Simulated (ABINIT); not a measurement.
# A GW chain in ABINIT: ZnCl2 (P4_2/nmc), part 2 of 3

Aim: the G0W0 gap of ZnCl2 (P4_2/nmc) on LDA, step by step.

ABINIT 10.8.3; LDA and many-body steps on it, plane waves. Known limits of the many-body steps: not at the basis limit; d shell near the gap, gap tends to lie low; coarse k mesh.

So far. Step 2 (Ground state): The gap is direct, at Γ.

The database entry behind the starting cell has ideal inner coordinates that were not refined, so it need not match the best structure at ambient conditions.

**3. Bands along the symmetry lines**

Level of this step: DFT, LDA, plane waves, norm-conserving pseudopotentials (ABINIT).

The cheap functional maps the bands first; the places of the edges decide which points the dearer methods must see.

File run.abi:

```
acell 3*1.0 Angstrom
rprim 
  3.700000000000 0.000000000000 0.000000000000
  0.000000000000 3.700000000000 0.000000000000
  0.000000000000 0.000000000000 10.670000000000
ntypat 2
znucl 30 17
natom 6
typat 1 1 2 2 2 2
xred 
  0.000000000000 0.000000000000 0.000000000000
  0.500000000000 0.500000000000 0.500000000000
  0.000000000000 0.500000000000 0.125000000000
  0.000000000000 0.500000000000 0.625000000000
  0.500000000000 0.000000000000 0.375000000000
  0.500000000000 0.000000000000 0.875000000000
pp_dirpath "pseudos"
pseudos "Zn.upf, Cl.upf"
ecut 30
iscf -2
irdden 1
kptopt 0
nkpt 75
kpt 
  0.00000000 0.00000000 0.00000000
  0.00000000 0.06250000 0.00000000
  0.00000000 0.12500000 0.00000000
  0.00000000 0.18750000 0.00000000
  0.00000000 0.25000000 0.00000000
  0.00000000 0.31250000 0.00000000
  0.00000000 0.37500000 0.00000000
  0.00000000 0.43750000 0.00000000
  0.00000000 0.50000000 0.00000000
  0.06250000 0.50000000 0.00000000
  0.12500000 0.50000000 0.00000000
  0.18750000 0.50000000 0.00000000
  0.25000000 0.50000000 0.00000000
  0.31250000 0.50000000 0.00000000
  0.37500000 0.50000000 0.00000000
  0.43750000 0.50000000 0.00000000
  0.50000000 0.50000000 0.00000000
  0.43750000 0.43750000 0.00000000
  0.37500000 0.37500000 0.00000000
  0.31250000 0.31250000 0.00000000
  0.25000000 0.25000000 0.00000000
  0.18750000 0.18750000 0.00000000
  0.12500000 0.12500000 0.00000000
  0.06250000 0.06250000 0.00000000
  0.00000000 0.00000000 0.00000000
  0.00000000 0.00000000 0.06250000
  0.00000000 0.00000000 0.12500000
  0.00000000 0.00000000 0.18750000
  0.00000000 0.00000000 0.25000000
  0.00000000 0.00000000 0.31250000
  0.00000000 0.00000000 0.37500000
  0.00000000 0.00000000 0.43750000
  0.00000000 0.00000000 0.50000000
  0.00000000 0.06250000 0.50000000
  0.00000000 0.12500000 0.50000000
  0.00000000 0.18750000 0.50000000
  0.00000000 0.25000000 0.50000000
  0.00000000 0.31250000 0.50000000
  0.00000000 0.37500000 0.50000000
  0.00000000 0.43750000 0.50000000
  0.00000000 0.50000000 0.50000000
  0.06250000 0.50000000 0.50000000
  0.12500000 0.50000000 0.50000000
  0.18750000 0.50000000 0.50000000
  0.25000000 0.50000000 0.50000000
  0.31250000 0.50000000 0.50000000
  0.37500000 0.50000000 0.50000000
  0.43750000 0.50000000 0.50000000
  0.50000000 0.50000000 0.50000000
  0.43750000 0.43750000 0.50000000
  0.37500000 0.37500000 0.50000000
  0.31250000 0.31250000 0.50000000
  0.25000000 0.25000000 0.50000000
  0.18750000 0.18750000 0.50000000
  0.12500000 0.12500000 0.50000000
  0.06250000 0.06250000 0.50000000
  0.00000000 0.00000000 0.50000000
  0.00000000 0.50000000 0.00000000
  0.00000000 0.50000000 0.06250000
  0.00000000 0.50000000 0.12500000
  0.00000000 0.50000000 0.18750000
  0.00000000 0.50000000 0.25000000
  0.00000000 0.50000000 0.31250000
  0.00000000 0.50000000 0.37500000
  0.00000000 0.50000000 0.43750000
  0.00000000 0.50000000 0.50000000
  0.50000000 0.50000000 0.00000000
  0.50000000 0.50000000 0.06250000
  0.50000000 0.50000000 0.12500000
  0.50000000 0.50000000 0.18750000
  0.50000000 0.50000000 0.25000000
  0.50000000 0.50000000 0.31250000
  0.50000000 0.50000000 0.37500000
  0.50000000 0.50000000 0.43750000
  0.50000000 0.50000000 0.50000000
istwfk *1
nband 41
nbdbuf 2
tolwfr 1e-08
nstep 40
prtwf 0
prtvol 0
indata_prefix "in"
outdata_prefix "out"
tmpdata_prefix "tmp"
```

The run is started by

```sh
$ OMP_NUM_THREADS=1 mpirun -n 8 abinit run.abi > log
```

Numbers of over 12 decimals in the logs are rounded to 6 here.

The log of the run:

```text
.Version 10.8.3 of ABINIT. v10.8.2 released Aug 2026.

 Symmetries : space group P4_2/n m c (#137); Bravais tP (primitive tetrag.)
[... echo of the input left out ...]
== DATASET  1 ==================================================================
-   mpi_nproc: 8, omp_nthreads: 1 (-1 if OMP is not activated)

--- !DatasetInfo
iteration_state: {dtset: 1, }
dimensions: {natom: 6, nkpt: 75, mband: 41, nsppol: 1, nspinor: 1, nspden: 1, mpw: 7786, }
cutoff_energies: {ecut:  30.0, pawecutdg:  -1.0, }
electrons: {nelect:   6.80000000E+01, charge:   0.00000000E+00, occopt:   1.00000000E+00, tsmear:   1.00000000E-02, }

 Real(R)+Recip(G) space primitive vectors, cartesian coordinates (Bohr,Bohr^-1):
 R(1)=  6.9919867  0.0000000  0.0000000  G(1)=  0.1430209  0.0000000  0.0000000
 R(2)=  0.0000000  6.9919867  0.0000000  G(2)=  0.0000000  0.1430209  0.0000000
 R(3)=  0.0000000  0.0000000 20.1633778  G(3)=  0.0000000  0.0000000  0.0495949
 Unit cell volume ucvol=  9.8574474E+02 bohr^3
 Angles (23,13,12)=  9.00000000E+01  9.00000000E+01  9.00000000E+01 degrees

 getcut: wavevector=  0.0000  0.0000  0.0000  ngfft=  36  36 100
         ecut(hartree)=     30.000   => boxcut(ratio)=   2.01146

--- Pseudopotential description ------------------------------------------------
- Zn Generated using ONCVPSP code by D. R. Hamann
- 30.00000  20.00000  180309                  znucl, zion, pspdat
12 -1012 2 -1 1296                            pspcod,pspxc,lmax,lloc,mmax
     nproj     2     2     2
  pspatm : epsatm=   26.73031766
         --- l  ekb(1:nproj) -->
             0    2.816464   -1.526266
             1   -4.652122   -1.331242
             2   -6.981448   -2.558296
 pspatm: atomic psp has been read  and splines computed

- Cl Generated using ONCVPSP code by D. R. Hamann
- 17.00000   7.00000  180309                  znucl, zion, pspdat
12 -1012 2 -1 1016                            pspcod,pspxc,lmax,lloc,mmax
     nproj     2     2     2
  pspatm : epsatm=    8.88507506
         --- l  ekb(1:nproj) -->
[...]
pspatm: atomic psp has been read  and splines computed

--------------------------------------------------------------------------------

================================================================================
 prteigrs : about to open file out_EIG
 Non-SCF case, kpt    1 (  0.00000  0.00000  0.00000), residuals and eigenvalues=
  6.14E-09  4.34E-09  7.26E-09  4.03E-09  1.45E-09  4.40E-09  3.04E-09  5.25E-09
  6.24E-09  5.33E-09  9.06E-09  3.17E-09  2.68E-09  7.70E-09  2.71E-09  6.86E-09
  4.61E-09  3.68E-09  6.90E-09  5.32E-09  8.95E-09  2.22E-09  9.83E-09  2.47E-09
[...]
7.37E-06
 -4.5417E+00 -4.5417E+00 -2.8685E+00 -2.8685E+00 -2.8677E+00 -2.8677E+00
 -2.8676E+00 -2.8676E+00 -5.1680E-01 -5.0914E-01 -4.9835E-01 -4.8963E-01
 -2.0503E-01 -2.0503E-01 -2.0436E-01 -2.0436E-01 -1.9914E-01 -1.9689E-01
[...]
-9.3696E-02 -9.3696E-02 -6.2942E-02 -6.2942E-02 -6.2942E-02 -6.2942E-02
 -5.6434E-02 -5.6434E-02 -4.3329E-02 -4.3329E-02  2.2415E-01  2.2415E-01
  2.3967E-01  2.3967E-01  2.3967E-01  2.3967E-01  3.3902E-01

--- !ResultsGS
iteration_state: {dtset: 1, }
comment   : Summary of ground state results
lattice_vectors:
- [  6.9919867,   0.0000000,   0.0000000, ]
- [  0.0000000,   6.9919867,   0.0000000, ]
- [  0.0000000,   0.0000000,  20.1633778, ]
lattice_lengths: [   6.99199,    6.99199,   20.16338, ]
lattice_angles: [ 90.000,  90.000,  90.000, ] # degrees, (23, 13, 12)
lattice_volume:   9.8574474E+02
convergence: {deltae:  0.000E+00, res2:  0.000E+00, residm:  9.982E-09, diffor:  0.000E+00, }
etotal    :  -4.83615565E+02
entropy   :   0.00000000E+00
fermie    :  -1.48995630E-03
cartesian_stress_tensor: null
pressure_GPa: null
xred      :
- [  0.0000E+00,   0.0000E+00,   0.0000E+00, Zn]
- [  5.0000E-01,   5.0000E-01,   5.0000E-01, Zn]
- [  0.0000E+00,   5.0000E-01,   1.2500E-01, Cl]
- [  0.0000E+00,   5.0000E-01,   6.2500E-01, Cl]
- [  5.0000E-01,   0.0000E+00,   3.7500E-01, Cl]
- [  5.0000E-01,   0.0000E+00,   8.7500E-01, Cl]
cartesian_forces: null
force_length_stats: {min: null, max: null, mean: null, }

 Integrated electronic density in atomic spheres:
 ------------------------------------------------
 Atom  Sphere_radius  Integrated_density
[...]
================================================================================

 ----iterations are completed or convergence reached----

 Mean square residual over all n,k,spin=   52.684E-10; max=  99.818E-10
 reduced coordinates (array xred) for    6 atoms
[...]
0.500000000000      0.000000000000      0.375000000000
       0.500000000000      0.000000000000      0.875000000000

 cartesian coordinates (angstrom) at end:
    1      0.000000     0.000000     0.000000
    2      1.850000     1.850000     5.335000
    3      0.000000     1.850000     1.333750
    4      0.000000     1.850000     6.668750
    5      1.850000     0.000000     4.001250
    6      1.850000     0.000000     9.336250
 length scales=  1.889726125908  1.889726125908  1.889726125908 bohr
              =  1.000000000000  1.000000000000  1.000000000000 angstroms
 prteigrs : about to open file out_EIG
 Eigenvalues (hartree) for nkpt=  75  k points:
 kpt#   1, nband= 41, wtk=  1.00000, kpt=  0.0000  0.0000  0.0000 (reduced coord)
[...]
kpt#   2, nband= 41, wtk=  1.00000, kpt=  0.0000  0.0625  0.0000 (reduced coord)
[...]
kpt#   3, nband= 41, wtk=  1.00000, kpt=  0.0000  0.1250  0.0000 (reduced coord)
[...]
kpt#  74, nband= 41, wtk=  1.00000, kpt=  0.5000  0.5000  0.4375 (reduced coord)
[...]
0.33939
 kpt#  75, nband= 41, wtk=  1.00000, kpt=  0.5000  0.5000  0.5000 (reduced coord)
[...]
-0.09370   -0.09370   -0.06294   -0.06294   -0.06294   -0.06294   -0.05643   -0.05643
  -0.04333   -0.04333    0.22415    0.22415    0.23967    0.23967    0.23967    0.23967
   0.33902

== END DATASET(S) ==============================================================
================================================================================

 -outvars: echo values of variables after computation  --------
            nband          41
             nkpt          75
          spgroup         137
 [... the other variables as echoed above ...]

 Calculation completed.
```

Run time: 2.3 min. Hardware: 8 MPI ranks of Arm Neoverse N1, shared host; peak memory 0.93 GiB.

This step gave:

| Item | Value |
| --- | --- |
| gap | 3.511 eV |
| k of the valence top | 0, 0, 0 |
| k of the conduction bottom | 0, 0, 0 |
| least direct gap | 3.511 eV |

The gap is 3.511 eV, as in the run before at this level.

The electronic bands at the labelled points (eV, zero at the top of the highest filled band):

```csv
point,band 31,band 32,band 33,band 34,band 35,band 36,band 37,band 38
Γ,-0.32,-0.13,0.00,0.00,3.51,4.82,5.48,5.92
halfway,-0.54,-0.52,-0.27,-0.05,4.61,5.04,6.90,7.04
X,-0.57,-0.57,-0.18,-0.18,4.99,4.99,7.97,7.97
halfway,-0.90,-0.90,-0.73,-0.73,5.99,5.99,7.00,7.00
M,-1.55,-1.55,-1.08,-1.08,6.00,6.00,6.09,6.09
halfway,-1.03,-0.70,-0.49,-0.35,5.66,5.79,7.53,7.67
Γ,-0.32,-0.13,0.00,0.00,3.51,4.82,5.48,5.92
halfway,-0.28,-0.28,-0.03,-0.03,3.71,4.62,5.55,5.86
Z,-0.22,-0.22,-0.07,-0.07,4.16,4.16,5.70,5.70
halfway,-0.44,-0.24,-0.23,-0.08,4.56,5.04,6.89,7.21
R,-0.83,-0.83,-0.19,-0.19,5.05,5.05,7.75,7.75
halfway,-1.01,-1.01,-0.69,-0.69,5.94,5.94,7.07,7.07
A,-1.50,-1.50,-1.14,-1.14,6.14,6.14,6.56,6.56
halfway,-0.75,-0.75,-0.45,-0.45,5.76,5.76,7.60,7.60
Z,-0.22,-0.22,-0.07,-0.07,4.16,4.16,5.70,5.70
jump to X,-0.57,-0.57,-0.18,-0.18,4.99,4.99,7.97,7.97
halfway,-0.66,-0.66,-0.18,-0.18,5.02,5.02,7.85,7.85
R,-0.83,-0.83,-0.19,-0.19,5.05,5.05,7.75,7.75
jump to M,-1.55,-1.55,-1.08,-1.08,6.00,6.00,6.09,6.09
halfway,-1.53,-1.53,-1.11,-1.11,6.11,6.11,6.15,6.15
A,-1.50,-1.50,-1.14,-1.14,6.14,6.14,6.56,6.56
```

**4. Empty states on the mesh, 4×4×1 mesh, 185 bands**

The sums over transitions need many empty states on a uniform mesh; this step solves for them.

File run.abi:

```
acell 3*1.0 Angstrom
rprim 
  3.700000000000 0.000000000000 0.000000000000
  0.000000000000 3.700000000000 0.000000000000
  0.000000000000 0.000000000000 10.670000000000
ntypat 2
znucl 30 17
natom 6
typat 1 1 2 2 2 2
xred 
  0.000000000000 0.000000000000 0.000000000000
  0.500000000000 0.500000000000 0.500000000000
  0.000000000000 0.500000000000 0.125000000000
  0.000000000000 0.500000000000 0.625000000000
  0.500000000000 0.000000000000 0.375000000000
  0.500000000000 0.000000000000 0.875000000000
pp_dirpath "pseudos"
pseudos "Zn.upf, Cl.upf"
ecut 30
ngkpt 4 4 1
nshiftk 1
shiftk 0 0 0
kptopt 1
chksymbreak 0
iscf -2
irdden 1
istwfk *1
nband 185
nbdbuf 16
tolwfr 1e-09
nstep 60
prtvol 0
indata_prefix "in"
outdata_prefix "out"
tmpdata_prefix "tmp"
```

The log of the run:

```text
.Version 10.8.3 of ABINIT. v10.8.2 released Aug 2026.

 Symmetries : space group P4_2/n m c (#137); Bravais tP (primitive tetrag.)
[... echo of the input left out ...]
== DATASET  1 ==================================================================
-   mpi_nproc: 8, omp_nthreads: 1 (-1 if OMP is not activated)
-    --> not optimal distribution: autoparal keyword recommended in input file <--

--- !DatasetInfo
iteration_state: {dtset: 1, }
dimensions: {natom: 6, nkpt: 6, mband: 185, nsppol: 1, nspinor: 1, nspden: 1, mpw: 7785, }
cutoff_energies: {ecut:  30.0, pawecutdg:  -1.0, }
electrons: {nelect:   6.80000000E+01, charge:   0.00000000E+00, occopt:   1.00000000E+00, tsmear:   1.00000000E-02, }

 Real(R)+Recip(G) space primitive vectors, cartesian coordinates (Bohr,Bohr^-1):
 R(1)=  6.9919867  0.0000000  0.0000000  G(1)=  0.1430209  0.0000000  0.0000000
 R(2)=  0.0000000  6.9919867  0.0000000  G(2)=  0.0000000  0.1430209  0.0000000
 R(3)=  0.0000000  0.0000000 20.1633778  G(3)=  0.0000000  0.0000000  0.0495949
 Unit cell volume ucvol=  9.8574474E+02 bohr^3
 Angles (23,13,12)=  9.00000000E+01  9.00000000E+01  9.00000000E+01 degrees

 getcut: wavevector=  0.0000  0.0000  0.0000  ngfft=  36  36 100
         ecut(hartree)=     30.000   => boxcut(ratio)=   2.01146

--- Pseudopotential description ------------------------------------------------
- Zn Generated using ONCVPSP code by D. R. Hamann
- 30.00000  20.00000  180309                  znucl, zion, pspdat
12 -1012 2 -1 1296                            pspcod,pspxc,lmax,lloc,mmax
     nproj     2     2     2
  pspatm : epsatm=   26.73031766
         --- l  ekb(1:nproj) -->
             0    2.816464   -1.526266
             1   -4.652122   -1.331242
             2   -6.981448   -2.558296
 pspatm: atomic psp has been read  and splines computed

- Cl Generated using ONCVPSP code by D. R. Hamann
- 17.00000   7.00000  180309                  znucl, zion, pspdat
12 -1012 2 -1 1016                            pspcod,pspxc,lmax,lloc,mmax
     nproj     2     2     2
  pspatm : epsatm=    8.88507506
         --- l  ekb(1:nproj) -->
[...]
pspatm: atomic psp has been read  and splines computed

--------------------------------------------------------------------------------

================================================================================
 prteigrs : about to open file out_EIG
 Non-SCF case, kpt    1 (  0.00000  0.00000  0.00000), residuals and eigenvalues=
  1.64E-10  9.84E-10  2.15E-10  2.13E-10  1.55E-10  1.77E-10  1.71E-10  1.59E-10
  1.80E-10  2.78E-10  2.14E-10  2.45E-10  8.99E-11  1.56E-10  1.27E-10  1.27E-10
  1.14E-10  1.29E-10  3.71E-10  8.02E-11  1.39E-10  1.82E-10  3.95E-10  4.92E-10
[...]
1.92E-04
 -4.5417E+00 -4.5417E+00 -2.8685E+00 -2.8685E+00 -2.8677E+00 -2.8677E+00
 -2.8676E+00 -2.8676E+00 -5.1680E-01 -5.0914E-01 -4.9835E-01 -4.8963E-01
 -2.0503E-01 -2.0503E-01 -2.0436E-01 -2.0436E-01 -1.9914E-01 -1.9689E-01
[...]
1.8900E+00  1.8900E+00  1.8916E+00  1.8961E+00  1.9011E+00  1.9159E+00
  1.9308E+00  1.9308E+00  1.9601E+00  1.9626E+00  1.9635E+00  1.9649E+00
  1.9649E+00  1.9979E+00  1.9990E+00  2.0065E+00  2.0114E+00
 prteigrs : prtvol=0 or 1, do not print more k-points.

--- !ResultsGS
iteration_state: {dtset: 1, }
comment   : Summary of ground state results
lattice_vectors:
- [  6.9919867,   0.0000000,   0.0000000, ]
- [  0.0000000,   6.9919867,   0.0000000, ]
- [  0.0000000,   0.0000000,  20.1633778, ]
lattice_lengths: [   6.99199,    6.99199,   20.16338, ]
lattice_angles: [ 90.000,  90.000,  90.000, ] # degrees, (23, 13, 12)
lattice_volume:   9.8574474E+02
convergence: {deltae:  0.000E+00, res2:  0.000E+00, residm:  9.958E-10, diffor:  0.000E+00, }
etotal    :  -4.83615565E+02
entropy   :   0.00000000E+00
fermie    :  -1.48995630E-03
cartesian_stress_tensor: null
pressure_GPa: null
xred      :
- [  0.0000E+00,   0.0000E+00,   0.0000E+00, Zn]
- [  5.0000E-01,   5.0000E-01,   5.0000E-01, Zn]
- [  0.0000E+00,   5.0000E-01,   1.2500E-01, Cl]
- [  0.0000E+00,   5.0000E-01,   6.2500E-01, Cl]
- [  5.0000E-01,   0.0000E+00,   3.7500E-01, Cl]
- [  5.0000E-01,   0.0000E+00,   8.7500E-01, Cl]
cartesian_forces: null
force_length_stats: {min: null, max: null, mean: null, }

 Integrated electronic density in atomic spheres:
 ------------------------------------------------
 Atom  Sphere_radius  Integrated_density
[...]
================================================================================

 ----iterations are completed or convergence reached----

 Mean square residual over all n,k,spin=   41.914E-11; max=  99.580E-11
 reduced coordinates (array xred) for    6 atoms
[...]
0.500000000000      0.000000000000      0.375000000000
       0.500000000000      0.000000000000      0.875000000000

 cartesian coordinates (angstrom) at end:
    1      0.000000     0.000000     0.000000
    2      1.850000     1.850000     5.335000
    3      0.000000     1.850000     1.333750
    4      0.000000     1.850000     6.668750
    5      1.850000     0.000000     4.001250
    6      1.850000     0.000000     9.336250
 length scales=  1.889726125908  1.889726125908  1.889726125908 bohr
              =  1.000000000000  1.000000000000  1.000000000000 angstroms
 prteigrs : about to open file out_EIG
 Eigenvalues (hartree) for nkpt=   6  k points:
 kpt#   1, nband=185, wtk=  0.06250, kpt=  0.0000  0.0000  0.0000 (reduced coord)
[...]
1.89000    1.89000    1.89157    1.89612    1.90106    1.91586    1.93081    1.93081
   1.96010    1.96260    1.96347    1.96489    1.96489    1.99793    1.99899    2.00655
   2.01138
 prteigrs : prtvol=0 or 1, do not print more k-points.

== END DATASET(S) ==============================================================
================================================================================

 -outvars: echo values of variables after computation  --------
            nband         185
             nkpt           6
          spgroup         137
 [... the other variables as echoed above ...]

 Calculation completed.
```

It took 1.9 min on 8 MPI ranks; peak memory 0.78 GiB; 15 min of CPU time.

Numbers from this step:

- gap: 3.511 eV
- k of the valence top: 0, 0, 0
- k of the conduction bottom: 0, 0, 0
- least direct gap: 3.511 eV
- k points computed: 6
- lowest point of the top converged band, above the valence top: 51.1027 eV

On this mesh the gap is 3.511 eV.

(Part 2 of 3 ends here.)

[Paths, hosts, dates, memory and timing lines, banners, echoed tables and standing remarks are left out of the program output.]

[Logs are printed without paths, hosts, clocks, repeated set-up lines and the standing remarks that a program may print on its own settings, such as how far it seeks lower states.]

[Runs of the session that timed out or met a known fault of the program may be left out.]

[Hosts, paths, dates, database ids (printed as entryN), source tags and the programs' standing remarks are cut or masked in the printed files.]

[G0W0 gaps are taken among the corrected bands and points alone; a level outside them can change the order at an edge.]

[Where the unnamed code stands beside ABINIT at settings called matched, ABINIT's density can come from a denser mesh and the files from another edition; pairs whose starting gaps differed by over 0.03 eV were left out, so agreement reads better than it is.]
